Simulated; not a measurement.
# Do the potentials matter for GW? SrTiO3 (I4/mcm) at Γ

Aim: G0W0 levels of SrTiO3 (I4/mcm) at Γ with PAW set soft_1, hard PAW, norm-conserving and all-electron data.

Calculated with an electronic-structure code; G0W0 on PBE, plane waves, several kinds of atomic data.

Report form: the programs' logs are mostly left out.

### 1. The structure

It takes space group I4/mcm (No. 140, tetragonal). Conventional cell: a = 5.511 Å, b = 5.511 Å, c = 7.796 Å, α = 90.00°, β = 90.00°, γ = 90.00°. Sr has 12 O at 2.73 to 2.78 Å nearest. Ti has 6 O at 1.95 Å nearest. O has 2 Ti at 1.95 Å and 4 Sr at 2.76 Å nearest. Nearest to O lie 2 Ti at 1.95 Å and 4 Sr at 2.73 to 2.78 Å. Farther neighbours and most contacts between anions are not listed.

As a file:

```cif
data_structure
_symmetry_space_group_name_H-M 'P 1'
_symmetry_Int_Tables_number 1
_cell_length_a 5.5118
_cell_length_b 5.5118
_cell_length_c 5.5118
_cell_angle_alpha 120.010
_cell_angle_beta 120.010
_cell_angle_gamma 89.983
_cell_volume 118.39
loop_
_atom_site_label
_atom_site_type_symbol
_atom_site_fract_x
_atom_site_fract_y
_atom_site_fract_z
_atom_site_occupancy
Sr1 Sr 0.75000 0.25000 0.50000 1
Sr2 Sr 0.25000 0.75000 0.50000 1
Ti3 Ti 0.00000 0.00000 0.00000 1
Ti4 Ti 0.50000 0.50000 0.00000 1
O5 O 0.25000 0.25000 0.00000 1
O6 O 0.75000 0.75000 0.00000 1
O7 O 0.74510 0.24510 0.99020 1
O8 O 0.24510 0.25490 0.50000 1
O9 O 0.25490 0.75490 0.00980 1
O10 O 0.75490 0.74510 0.50000 1
```

The cell and positions come from the Crystallography Open Database and are kept as given unless a step says otherwise.

### 2. PAW set soft_1 data

G0W0 replaces the xc potential by the self-energy, built once from these orbitals. Only a window of levels is corrected, while the sums run over the empty bands that the input names. This step takes PAW set soft_1 files.

This step: G0W0 on PBE, plane waves, PAW; PAW set soft_1.

Contents of input.yaml:

```yaml
crystal:
  lattice:
    - [-2.7555, 2.7555, 3.898]
    - [2.7555, -2.7555, 3.898]
    - [2.7555, 2.7555, -3.898]
  atoms:
    - { symbol: Sr, position: [0.75, 0.25, 0.5] }
    - { symbol: Sr, position: [0.25, 0.75, 0.5] }
    - { symbol: Ti, position: [0.0, 0.0, 0.0] }
    - { symbol: Ti, position: [0.5, 0.5, 0.0] }
    - { symbol: O, position: [0.25, 0.25, 0.0] }
    - { symbol: O, position: [0.75, 0.75, 0.0] }
    - { symbol: O, position: [0.7451, 0.2451, 0.9902] }
    - { symbol: O, position: [0.2451, 0.2549, 0.5] }
    - { symbol: O, position: [0.2549, 0.7549, 0.0098] }
    - { symbol: O, position: [0.7549, 0.7451, 0.5] }
kpoints:
  mp_grid: { grid: [2, 2, 2] }
hamiltonian:
  xc: pbe
  pseudopotentials: { kind: paw, paw: { folder: soft_1 } }
scf:
  occupations: { method: fixed }
gw:
  n_empty_bands: 493
  ecut_chi: 150.0
  qp_bands: [v6, c3]
  qp_kpoints: [[0, 0, 0]]
  screening: { model: contour_deformation }
```

On the command line:

```
dft run input.yaml --threads 2 --pin off --max-ram 73728MiB --backend cuda --events-out ev --progress --plain --runs-dir out --devices 1 --max-vram 13GiB
```

Run time: 6.1 s. Hardware: 1 × NVIDIA H100 80GB HBM3 (shared by 6 runs) with 2 threads of AMD EPYC 7R13 (Zen 3), shared host; peak memory 1.2 GiB; 5.8 s of CPU time.

Numbers from this step:

| Item | Value |
| --- | --- |
| bands summed | 533 |
| RPA ε∞ on this mesh (eigenvalues) | 8.576, 8.580, 8.580 |
| plane waves in the screening matrix | 531 |
| q-points in the mesh | 8 |
| least direct G0W0 gap on the computed points | 3.249 eV |

### 3. Hard PAW data

This step: G0W0 on PBE, plane waves, PAW.

Edit input.yaml of step 2 so:

```diff
@@ -20,3 +20,3 @@
   xc: pbe
-  pseudopotentials: { kind: paw, paw: { folder: soft_1 } }
+  pseudopotentials: { kind: paw, source: dft }
 scf:
```

Elapsed: 8.2 s, on 1 × NVIDIA H100 80GB HBM3 (shared by 6 runs) with 2 threads; peak memory 1.6 GiB.

This step gave:

| Item | Value |
| --- | --- |
| bands summed | 533 |
| RPA ε∞ on this mesh (eigenvalues) | 8.594, 8.598, 8.598 |
| plane waves in the screening matrix | 531 |
| q-points in the mesh | 8 |
| least direct G0W0 gap on the computed points | 3.249 eV |

### 4. Norm-conserving data

This step: G0W0 on PBE, plane waves, norm-conserving pseudopotentials.

Edit input.yaml of step 3 so:

```diff
@@ -20,3 +20,3 @@
   xc: pbe
-  pseudopotentials: { kind: paw, source: dft }
+  pseudopotentials: { kind: nc }
 scf:
```

Elapsed: 13 s, on 1 × NVIDIA H100 80GB HBM3 (shared by 6 runs) with 2 threads; peak memory 1.9 GiB; 14 s of CPU time.

This step gave:

| Quantity | Value |
| --- | --- |
| bands summed | 533 |
| RPA ε∞ on this mesh (eigenvalues) | 8.547, 8.551, 8.551 |
| plane waves in the screening matrix | 531 |
| least direct G0W0 gap on the computed points | 3.268 eV |

### 5. All-electron data

This step: G0W0 on PBE, plane waves, all-electron datasets made for the crystal.

Edit input.yaml of step 4 so:

```diff
@@ -20,3 +20,3 @@
   xc: pbe
-  pseudopotentials: { kind: nc }
+  pseudopotentials: { kind: all_electron }
 scf:
```

Wall time 24 s (1 × NVIDIA H100 80GB HBM3 (shared by 6 runs) with 2 threads); peak memory 4.8 GiB; 32 s of CPU time.

Numbers from this step:

```yaml
bands_summed: 577
rpa_eps_infinity_on_this_mesh_eigenvalues: 8.595, 8.600, 8.600
plane_waves_in_the_screening_matrix: 531
least_direct_g0w0_gap_on_the_computed_points: 3.243 eV
```

### 6. The levels at Γ

PBE levels at Γ, in eV from the top filled level at Γ, which need not be the valence top:

```
band  PAW set soft_1  hard PAW  norm-conserving  all-electron
  v6          -0.338    -0.347           -0.350        -0.347
  v5          -0.338    -0.347           -0.350        -0.347
  v4          -0.338    -0.347           -0.350        -0.347
  v3          -0.006    -0.006           -0.006        -0.006
  v2           0.000     0.000            0.000         0.000
  v1           0.000     0.000            0.000         0.000
  c1           1.794     1.783            1.790         1.782
  c2           1.794     1.783            1.790         1.782
  c3           1.794     1.783            1.790         1.783
```

G0W0 levels at Γ, in eV from the top filled level at Γ, which need not be the valence top:

```
band  PAW set soft_1  hard PAW  norm-conserving  all-electron
  v6          -0.344    -0.353           -0.357        -0.352
  v5          -0.344    -0.353           -0.357        -0.352
  v4          -0.344    -0.353           -0.357        -0.352
  v3          -0.007    -0.007           -0.007        -0.007
  v2           0.000     0.000            0.000         0.000
  v1           0.000     0.000            0.000         0.000
  c1           3.249     3.249            3.268         3.243
  c2           3.249     3.249            3.268         3.243
  c3           3.251     3.250            3.270         3.245
```

Times are wall times on 1 × NVIDIA H100 80GB HBM3 (shared by 6 runs) with 2 threads of AMD EPYC 7R13 (Zen 3), shared host, good to a factor of about two.

```
           data  cutoff (eV)  plane waves  electrons   time  host memory (GiB)
 PAW set soft_1          420         2277       80.0  6.1 s                1.2
       hard PAW          930         7631       80.0  8.2 s                1.6
norm-conserving         1240        11791       80.0   13 s                1.9
   all-electron         2805        39957      168.0   24 s                4.8
```

### 7. Summary of results

* PAW set soft_1: direct gap at Γ 3.25 eV (start 1.79 eV)
* hard PAW: direct gap at Γ 3.25 eV (start 1.78 eV)
* norm-conserving: direct gap at Γ 3.27 eV (start 1.79 eV)
* all-electron: direct gap at Γ 3.24 eV (start 1.78 eV)
* settings: 2×2×2 mesh, 493 empty bands, screening to 150 eV

What this shows: Against the all-electron run, the direct G0W0 gap at Γ differs by +0.01 eV (PAW set soft_1), +0.01 eV (hard PAW) and +0.03 eV (norm-conserving), and the starting gap by +0.01, +0.0003 and +0.01 eV. The largest difference in any level is +0.03 eV, for c3 on norm-conserving data. All runs share mesh, empty bands and screening cutoff, which are modest; harder data converge more slowly in bands, so part of the differences is basis error. The many-body steps are scalar-relativistic: spin-orbit coupling is not in them.

[Paths, hosts, dates, memory and timing lines, banners, echoed tables and standing remarks are left out of the program output.]

[Logs are printed without paths, hosts, clocks, repeated set-up lines and the standing remarks that a program may print on its own settings, such as how far it seeks lower states.]

[Runs of the session that timed out or met a known fault of the program may be left out.]

[Cells called generated may have been cut or substituted from an entry of the Crystallography Open Database or the Materials Project.]

[Hosts, paths, dates, database ids (printed as entryN), source tags and the programs' standing remarks are cut or masked in the printed files.]
